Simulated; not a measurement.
# Charge state 0 of V_O in SiO2 (P3_121)

Wanted: the geometry of V_O at charge 0 in SiO2 (P3_121), and the states that it brings. We take a cell of 54 host atoms with 1 O taken out.

Calculated with an electronic-structure code; plane-wave PAW DFT, r2SCAN; relaxation and single points of a defect supercell.

## Step 1: The starting structure

The cell holds 53 atoms: 18 Si and 35 O. Cell: a = 8.524 Å, b = 8.524 Å, c = 10.833 Å, α = 90.0°, β = 90.0°, γ = 120.0°. It derives from SiO2 (space group P3_121). Nearest the centre at fractional (0.481, 0.375, 0.559): Si29 at 1.61 Å, Si35 at 1.62 Å, O46 at 2.62 Å, O45 at 2.62 Å, O26 at 2.62 Å, O49 at 2.64 Å, O42 at 2.65 Å, O10 at 2.65 Å.

Known beforehand: the electronic dielectric constant, (2.49, 2.49, 2.52), and the static one, (4.64, 4.64, 4.86), computed on the host (DFPT, PBEsol, on the r2SCAN cell), and a cell off the functional's own equilibrium shifts the ionic part.

The cell's shortest repeat is 8.5 Å.

## Step 2: Relaxing the atoms, r2SCAN

Each atom starts 0.05 Å or so off its site in a random direction. Forces are taken at one point at (¼, ¼, ¼).

q0.relax/input.yaml reads:

```yaml
crystal:
  lattice:
    - [7.3816531, 4.2617994, 0.0]
    - [-7.3816531, 4.2617994, 0.0]
    - [0.0, 0.0, 10.83306953]
  atoms:
    - { symbol: Si, position: [0.02068581, 0.51034291, 0.0] }
    - { symbol: Si, position: [0.35401914, 0.17700957, 0.0] }
    - { symbol: Si, position: [0.68735248, 0.84367624, 0.0] }
    - { symbol: Si, position: [0.15632376, 0.31264752, 0.33333333] }
    - { symbol: Si, position: [0.48965709, 0.97931419, 0.33333333] }
    - { symbol: Si, position: [0.82299043, 0.64598086, 0.33333333] }
    - { symbol: Si, position: [0.15632376, 0.84367624, 0.16666667] }
    - { symbol: Si, position: [0.48965709, 0.51034291, 0.16666667] }
    - { symbol: Si, position: [0.82299043, 0.17700957, 0.16666667] }
    - { symbol: O, position: [0.22741702, 0.18579598, 0.39229212] }
    - { symbol: O, position: [0.56075035, 0.85246265, 0.39229212] }
    - { symbol: O, position: [0.89408368, 0.51912931, 0.39229212] }
    - { symbol: O, position: [0.14753735, 0.7082877, 0.05895878] }
    - { symbol: O, position: [0.48087069, 0.37495437, 0.05895878] }
    - { symbol: O, position: [0.81420402, 0.04162103, 0.05895878] }
    - { symbol: O, position: [0.2917123, 0.43924965, 0.22562545] }
    - { symbol: O, position: [0.62504563, 0.10591632, 0.22562545] }
    - { symbol: O, position: [0.95837897, 0.77258298, 0.22562545] }
    - { symbol: O, position: [0.22741702, 0.04162103, 0.10770788] }
    - { symbol: O, position: [0.56075035, 0.7082877, 0.10770788] }
    - { symbol: O, position: [0.89408368, 0.37495437, 0.10770788] }
    - { symbol: O, position: [0.2917123, 0.85246265, 0.27437455] }
    - { symbol: O, position: [0.62504563, 0.51912931, 0.27437455] }
    - { symbol: O, position: [0.95837897, 0.18579598, 0.27437455] }
    - { symbol: O, position: [0.14753735, 0.43924965, 0.44104122] }
    - { symbol: O, position: [0.48087069, 0.10591632, 0.44104122] }
    - { symbol: O, position: [0.81420402, 0.77258298, 0.44104122] }
    - { symbol: Si, position: [0.02068581, 0.51034291, 0.5] }
    - { symbol: Si, position: [0.35401914, 0.17700957, 0.5] }
    - { symbol: Si, position: [0.68735248, 0.84367624, 0.5] }
    - { symbol: Si, position: [0.15632376, 0.31264752, 0.83333333] }
    - { symbol: Si, position: [0.48965709, 0.97931419, 0.83333333] }
    - { symbol: Si, position: [0.82299043, 0.64598086, 0.83333333] }
    - { symbol: Si, position: [0.15632376, 0.84367624, 0.66666667] }
    - { symbol: Si, position: [0.48965709, 0.51034291, 0.66666667] }
    - { symbol: Si, position: [0.82299043, 0.17700957, 0.66666667] }
    - { symbol: O, position: [0.22741702, 0.18579598, 0.89229212] }
    - { symbol: O, position: [0.56075035, 0.85246265, 0.89229212] }
    - { symbol: O, position: [0.89408368, 0.51912931, 0.89229212] }
    - { symbol: O, position: [0.14753735, 0.7082877, 0.55895878] }
    - { symbol: O, position: [0.81420402, 0.04162103, 0.55895878] }
    - { symbol: O, position: [0.2917123, 0.43924965, 0.72562545] }
    - { symbol: O, position: [0.62504563, 0.10591632, 0.72562545] }
    - { symbol: O, position: [0.95837897, 0.77258298, 0.72562545] }
    - { symbol: O, position: [0.22741702, 0.04162103, 0.60770788] }
    - { symbol: O, position: [0.56075035, 0.7082877, 0.60770788] }
    - { symbol: O, position: [0.89408368, 0.37495437, 0.60770788] }
    - { symbol: O, position: [0.2917123, 0.85246265, 0.77437455] }
    - { symbol: O, position: [0.62504563, 0.51912931, 0.77437455] }
    - { symbol: O, position: [0.95837897, 0.18579598, 0.77437455] }
    - { symbol: O, position: [0.14753735, 0.43924965, 0.94104122] }
    - { symbol: O, position: [0.48087069, 0.10591632, 0.94104122] }
    - { symbol: O, position: [0.81420402, 0.77258298, 0.94104122] }
  host:
    repeats: [1, 1, 2]
    atoms:
      - { symbol: Si, position: [0.02068581, 0.51034291, 0.0] }
      - { symbol: Si, position: [0.35401914, 0.17700957, 0.0] }
      # ... 25 more atoms of the perfect host
basis:
  ecutwfc: 500
  xc_grid: 2
hamiltonian:
  xc: r2scan
  pseudopotentials: { kind: paw, paw: { folder: soft_1 } }
kpoints:
  mp_grid: { grid: [1, 1, 1], shift: [0.25, 0.25, 0.25] }
scf:
  occupations: { method: fixed }
  max_iter: 60
output:
  forces: true
  charged_corrections:
    epsilon: [2.49, 2.49, 2.52]
    static_epsilon: [4.64, 4.64, 4.86]
    defect_position: [0.480871, 0.374954, 0.558959]
relax:
  f_tol: 0.02
  max_steps: 80
  random_displacement: { amplitude: 0.05, seed: 806 }
checkpoint:
  write: "../q0.relax.run"
  compress: false
  write_wavefunctions: true
  write_every: 100000
```

On the command line:

```bash
> dft run input.yaml --threads 4 --pin off --max-ram 7536MiB --backend cpu --events-out ev --progress --plain --runs-dir out
```

Numbers of over 12 decimals in the logs are rounded to 6 here.

The program printed:

```text
[... repeated set-up lines and file paths are left out, and long positions are rounded to six places ...]
Engine: dft, aarch64-unknown-linux-gnu
Pseudopotentials: kind: paw
Pseudopotential: Si, paw, valence charge 4, recommended cutoff 500 eV (meta_gga), soft_1/Si.paw
Pseudopotential: O, paw, valence charge 6, recommended cutoff 500 eV (meta_gga), soft_1/O.paw
Functional definition: r2SCAN
  parameter k0 = 0.174
  parameter k1 = 0.065
  parameter a1 = 4.9479
  exchange = r2scan_x(k0 = k0, k1 = k1, a1 = a1)
  correlation = r2scan_c
Crystal: 53 atoms, lattice volume = 681.598 Å³
Basis set: ecut = 500 eV, 17319 PW (Γ), exchange–correlation on 128×128×160 points (8 copies of the dense FFT grid, shifted against one another)
Bands: 194, of which v1, the nominal top of the filled ones, is band 141 counted from 1 (140 counted from 0)
Symmetry: 1 space group operations
k-points: 1
Non-local potential: Si, projectors of the file, l = 0: 2, l = 1: 2, l = 2: 1
Non-local potential: O, projectors of the file, l = 0: 2, l = 1: 2, l = 2: 1
PAW form: soft (Blöchl's): semilocal exchange-correlation on the pseudo side does not see the compensation charge
PAW frozen core: Si, regenerated for the run's functional (the file was generated under x = pbe(κ = 0.804, μ = 0.219515), c = pbe(β = 0.066725))
PAW frozen core: O, regenerated for the run's functional (the file was generated under x = pbe(κ = 0.804, μ = 0.219515), c = pbe(β = 0.066725))
PAW one-centre angular grid: Si, 302 points (default); XC on 160 Gauss nodes
PAW one-centre angular grid: O, 302 points (default); XC on 160 Gauss nodes
Initial density: superposition of atomic densities (chi_scale 0.1, normalization cell, long waves kept (reshape's long-wave potential 0.20 eV rms))
Initial wavefunctions: pseudopotential atomic-orbital guess
Functional: x = r2scan, c = r2scan; τ floored in thin density (d = 2e-4 eV/Å³)
SCF iter   1: F=—  HF=-31488.036294 eV  |F-HF|=—  |Δ(HF+E_count)|=         —  Δρ=1.29e-1  dr2=1.04e2  dr2_τ=1.21e1  ethr=3.10e-3  ⟨swp⟩=5.0  Hψ=645  notcnv=0  defer=50
preconditioner: auto → Resta (q_TF=auto, 2.355 Å⁻¹)  ε∞=2.6  [insulator: Δε(μ)=4.388 eV  Ē_g=19.094 eV  n_scr=158 (ndim 8)  ℏωp=23.9 eV  f_vac=0.004  ε∞_Penn≈2.6]
SCF iter   2: F=—  HF=-31464.171991 eV  |F-HF|=—  |Δ(HF+E_count)|=    2.39e1  Δρ=4.37e-2  dr2=6.39e0  dr2_τ=2.15e0  ethr=3.10e-3  ⟨swp⟩=4.0  Hψ=458  notcnv=0  defer=51
SCF iter   3: F=—  HF=-31466.388845 eV  |F-HF|=—  |Δ(HF+E_count)|=    2.22e0  Δρ=2.16e-2  dr2=1.75e0  dr2_τ=1.24e-1  ethr=2.27e-3  ⟨swp⟩=3.0  Hψ=207  notcnv=0  defer=51
SCF iter   4: F=—  HF=-31466.747802 eV  |F-HF|=—  |Δ(HF+E_count)|=   3.59e-1  Δρ=2.30e-3  dr2=2.38e-2  dr2_τ=3.45e-3  ethr=6.22e-4  ⟨swp⟩=4.0  Hψ=290  notcnv=0  defer=51
SCF iter   5: F=—  HF=-31466.753562 eV  |F-HF|=—  |Δ(HF+E_count)|=   5.76e-3  Δρ=1.18e-3  dr2=6.50e-3  dr2_τ=8.88e-4  ethr=8.43e-6  ⟨swp⟩=3.0  Hψ=319  notcnv=0  defer=51
SCF iter   6: F=—  HF=-31466.753946 eV  |F-HF|=—  |Δ(HF+E_count)|=   3.84e-4  Δρ=1.88e-4  dr2=2.18e-4  dr2_τ=2.11e-5  ethr=2.31e-6  ⟨swp⟩=2.0  Hψ=260  notcnv=0  defer=51
SCF iter   7: F=—  HF=-31466.754094 eV  |F-HF|=—  |Δ(HF+E_count)|=   1.48e-4  Δρ=7.40e-5  dr2=2.53e-5  dr2_τ=3.14e-6  ethr=7.74e-8  ⟨swp⟩=2.0  Hψ=286  notcnv=0  defer=51
SCF iter   8: F=-31466.754095 eV  HF=-31466.754095 eV  |F-HF|=1.80e-7  |Δ(HF+E_count)|=   1.42e-6  Δρ=2.51e-5  dr2=3.04e-6  dr2_τ=3.94e-7  ethr=3.55e-9  ⟨swp⟩=5.0  Hψ=712  notcnv=0
SCF 1 converged in 8 iterations: F = -31466.754095 eV  dr2 = 3.04e-6
  greatest PAW one-centre occupation: 0.874 electrons in one spin orbital (limit 2), on the O atom at site 11 (counted from 0), in its partial waves of l = 0
relax step   1: F+E_penalty+E_count = -31466.75409483 eV  Δ(F+E_penalty+E_count) = +0.000e0 eV  max|allowed force component| = 3.746e0 eV/Å  Δτ_max = 0.0000 Å  (8 SCF iters, dr2 threshold 1.00e-5 eV, accepted)
[... the SCF cycles and remarks between the steps are left out from here to the last step ...]
relax step   2: F+E_penalty+E_count = -31468.78445322 eV  Δ(F+E_penalty+E_count) = -2.030e0 eV  max|allowed force component| = 2.327e0 eV/Å  Δτ_max = 0.1835 Å  (6 SCF iters, dr2 threshold 1.00e-4 eV, accepted)
relax step   3: F+E_penalty+E_count = -31469.99501249 eV  Δ(F+E_penalty+E_count) = -1.211e0 eV  max|allowed force component| = 4.610e-1 eV/Å  Δτ_max = 0.2000 Å  (6 SCF iters, dr2 threshold 1.00e-4 eV, accepted)
relax step   4: F+E_penalty+E_count = -31470.09431695 eV  Δ(F+E_penalty+E_count) = -9.930e-2 eV  max|allowed force component| = 1.003e-1 eV/Å  Δτ_max = 0.1813 Å  (7 SCF iters, dr2 threshold 1.33e-5 eV, accepted)
relax step   5: F+E_penalty+E_count = -31470.09908477 eV  Δ(F+E_penalty+E_count) = -4.768e-3 eV  max|allowed force component| = 8.571e-2 eV/Å  Δτ_max = 0.0229 Å  (7 SCF iters, dr2 threshold 6.29e-7 eV, accepted)
relax step   6: F+E_penalty+E_count = -31470.10006470 eV  Δ(F+E_penalty+E_count) = -9.799e-4 eV  max|allowed force component| = 1.855e-2 eV/Å  Δτ_max = 0.0067 Å  (6 SCF iters, dr2 threshold 4.59e-7 eV, accepted)
iter 1 solved again at ethr=1.15e-10 eV; its pass at ethr=3.10e-3 eV (dr2=3.25e-7 eV) is discarded
SCF iter   1: F=—  HF=-31470.100065 eV  |F-HF|=—  |Δ(HF+E_count)|=         —  Δρ=7.90e-6  dr2=3.26e-7  dr2_τ=1.56e-8  ethr=1.15e-10  ⟨swp⟩=1.0  Hψ=451  notcnv=0  defer=46
SCF iter   2: F=-31470.100065 eV  HF=-31470.100065 eV  |F-HF|=3.04e-8  |Δ(HF+E_count)|=   6.88e-8  Δρ=3.57e-6  dr2=7.00e-8  dr2_τ=2.23e-9  ethr=3.55e-11  ⟨swp⟩=3.0  Hψ=680  notcnv=0
SCF 7 converged in 2 iterations: F = -31470.100065 eV  dr2 = 7.00e-8
relax step   7: F+E_penalty+E_count = -31470.10006477 eV  Δ(F+E_penalty+E_count) = -6.627e-8 eV  max|allowed force component| = 1.859e-2 eV/Å  Δτ_max = 0.0000 Å  (2 SCF iters, accepted)
NSCF: frozen V_eff on 1 k-points
the band table was solved once a step of the walk had ended and its energy, with any forces and stress, was formed, with the checks that follow a solve (1117 applications of the Hamiltonian). They found nothing against the state; [...]
iter 1 solved again at ethr=2.48e-11 eV; its pass at ethr=3.10e-3 eV (dr2=6.99e-8 eV) is discarded
SCF iter   1: F=—  HF=-31470.100065 eV  |F-HF|=—  |Δ(HF+E_count)|=         —  Δρ=3.56e-6  dr2=6.99e-8  dr2_τ=2.23e-9  ethr=2.48e-11  ⟨swp⟩=1.0  Hψ=542  notcnv=0
SCF iter   2: F=-31470.100065 eV  HF=-31470.100065 eV  |F-HF|=3.91e-9  |Δ(HF+E_count)|=   1.48e-8  Δρ=1.67e-6  dr2=1.76e-8  dr2_τ=5.04e-10  ethr=2.48e-11  ⟨swp⟩=4.0  Hψ=474  notcnv=0
SCF 8 converged in 2 iterations: F = -31470.100065 eV  dr2 = 1.76e-8
NSCF: frozen V_eff on 1 k-points
the band table was solved once a step of the walk had ended and its energy, with any forces and stress, was formed, with the checks that follow a solve (743 applications of the Hamiltonian). They found nothing against the state; [...]
SCF converged after 2 iterations
Free energy (F): -31470.100065 eV
Harris-Foulkes:  -31470.100065 eV  (|F-HF|=3.91e-9)
Internal energy: -31470.100065 eV  (E = F + TS)
E sigma→0 (E₀):  -31470.100065 eV
Fermi energy:    2.503866 eV
--- Per-component energies (eV) ---
  E_band       = -1442.738490
  E_kinetic    = 6872.804175
  E_local      = -17393.928762  (includes V_loc(G=0)·N_el)
  E_nonlocal   = 2191.077538
  E_hartree    = 6410.128687
  E_xc         = -3467.674423
  E_vxc        = -4561.285762  (∫ρ·V_xc dr)
  E_paw        = -15137.543910  (= ΣΔE_a)
  E_vpaw       = -1656.596228  (= ΣTr[D̂ρ^β])
  E_aug_tail   = 0.009924  (compensation charges beyond the density's cutoff)
  E_vtau       = 284.923213  (kinetic-family band-sum trace: ∫τ·v_τ [+ j·A + Jᵃ·Aᵃ] dr)
  E_ewald      = -10942.479558
  E_core_change = -2.493735  (= ΣΔE_core)
  E_smearing   = -0.000000  (= −TS)
  E_closure    = -0.000000  (closes the sum)
  Σ components = -31470.100065   (vs F -31470.100065, Δ=0.00e0)
--- Forces (eV/Å), atoms counted from 1 ---
  atom   1  Si     0.00169397    -0.00200929    -0.00459995
  atom   2  Si    -0.00113250    -0.00052044    -0.00534260
  [... 7 atoms left out ...]
  atom  10  O      0.00364705     0.00425722     0.00818425
  [... 12 atoms left out ...]
  atom  23  O      0.00165606    -0.00060618     0.00331298
  [... 1 atom left out ...]
  atom  25  O      0.00429470     0.00067298    -0.00067889
  atom  26  O     -0.00560460     0.00229788     0.00331484
  [... 2 atoms left out ...]
  atom  29  Si     0.00912544    -0.01836080    -0.00860792
  [... 5 atoms left out ...]
  atom  35  Si    -0.01548315     0.00626045     0.01635978
  [... 6 atoms left out ...]
  atom  42  O      0.01147377     0.00150735    -0.01007921
  [... 2 atoms left out ...]
  atom  45  O     -0.00483055     0.01860007    -0.00663738
  atom  46  O      0.00929673    -0.00996704     0.00104122
  [... 2 atoms left out ...]
  atom  49  O     -0.00185280    -0.00645660    -0.01074917
  [... 4 atoms left out ...]
  max |Σ_I F_I| component: 3.43e-4 eV/Å
--- Band table (eV) ---
  k-point 0: bands = ["-18.2169", "-18.0744", "-18.0276", "-17.9757", [... 186 left out ...] "14.6855", "14.7814", "14.8379", "14.8928"]
--- Relaxed structure (7 steps of the walk, 7 accepted, 0 SCFs on fresh bases) ---
  F+E_penalty+E_count = -31470.10006477 eV   max|allowed force component| = 1.859e-2 eV/Å
  atoms:
    - { symbol: Si, position: [0.031986, 0.514903, -0.000641] }
    - { symbol: Si, position: [0.352088, 0.178164, 0.001836] }
    [... 7 atoms left out ...]
    - { symbol: O, position: [0.243618, 0.212770, 0.406765] }
    [... 12 atoms left out ...]
    - { symbol: O, position: [0.621833, 0.523406, 0.276134] }
    [... 1 atom left out ...]
    - { symbol: O, position: [0.144710, 0.452102, 0.434412] }
    - { symbol: O, position: [0.494575, 0.133704, 0.447055] }
    [... 2 atoms left out ...]
    - { symbol: Si, position: [0.368708, 0.201869, 0.516746] }
    [... 5 atoms left out ...]
    - { symbol: Si, position: [0.483172, 0.466846, 0.650251] }
    [... 6 atoms left out ...]
    - { symbol: O, position: [0.294876, 0.425022, 0.718180] }
    [... 2 atoms left out ...]
    - { symbol: O, position: [0.231119, 0.043790, 0.611276] }
    - { symbol: O, position: [0.555926, 0.659163, 0.580198] }
    [... 2 atoms left out ...]
    - { symbol: O, position: [0.628633, 0.495772, 0.759522] }
    [... 4 atoms left out ...]
```

Elapsed: 63 s, on 4 threads of Arm Neoverse V2, shared host; peak memory 1.3 GiB; 4 min of CPU time.

The steps of the relaxation:

| step | energy less that of the first step (eV) | largest force component (eV/Å) |
| --- | --- | --- |
| 1 | 0.0000 | 3.7460 |
| 2 | -2.0304 | 2.3270 |
| 3 | -3.2409 | 0.4610 |
| 4 | -3.3402 | 0.1003 |
| 5 | -3.3450 | 0.0857 |
| 6 | -3.3460 | 0.0186 |
| 7 | -3.3460 | 0.0186 |

The atoms that moved most (Å, from the sites as typed, ahead of the random displacement, the mean shift of all atoms taken out):

```
atom      dx      dy      dz  length
 O46   0.325  -0.233  -0.302   0.501
Si35   0.271  -0.216  -0.182   0.391
 O49   0.196  -0.087  -0.165   0.271
 O41   0.068  -0.177   0.192   0.270
 O27  -0.102   0.159  -0.182   0.263
Si29  -0.077   0.166   0.177   0.255
 O10  -0.082   0.181   0.152   0.251
 O26  -0.106   0.174   0.061   0.213
```

The largest force component ends at 0.0186 eV/Å, within the tolerance of 0.02 eV/Å. The energy fell by 3.35 eV, counted from the randomly displaced start.

Neighbours of the ideal centre at the end:

```csv
atom,distance (Å)
Si35,1.256
Si29,1.374
O46,2.187
O10,2.434
O26,2.440
O49,2.464
O42,2.519
O45,2.610
```

Among the atoms that came to bonding distance: Si29–Si35 2.44 Å (from 3.06).

[end of part 1 of 2]

[Logs are printed without paths, hosts, clocks, repeated set-up lines and the standing remarks that a program may print on its own settings, such as how far it seeks lower states.]

[Hosts, paths, dates, database ids (printed as entryN), source tags and the programs' standing remarks are cut or masked in the printed files.]

[A defect's name tells the site on which it was built; relaxed atoms can leave that site.]

[For some hosts the program warned that the k-mesh of the response run may be too coarse for force constants and the static dielectric constant; such warnings are not shown here.]
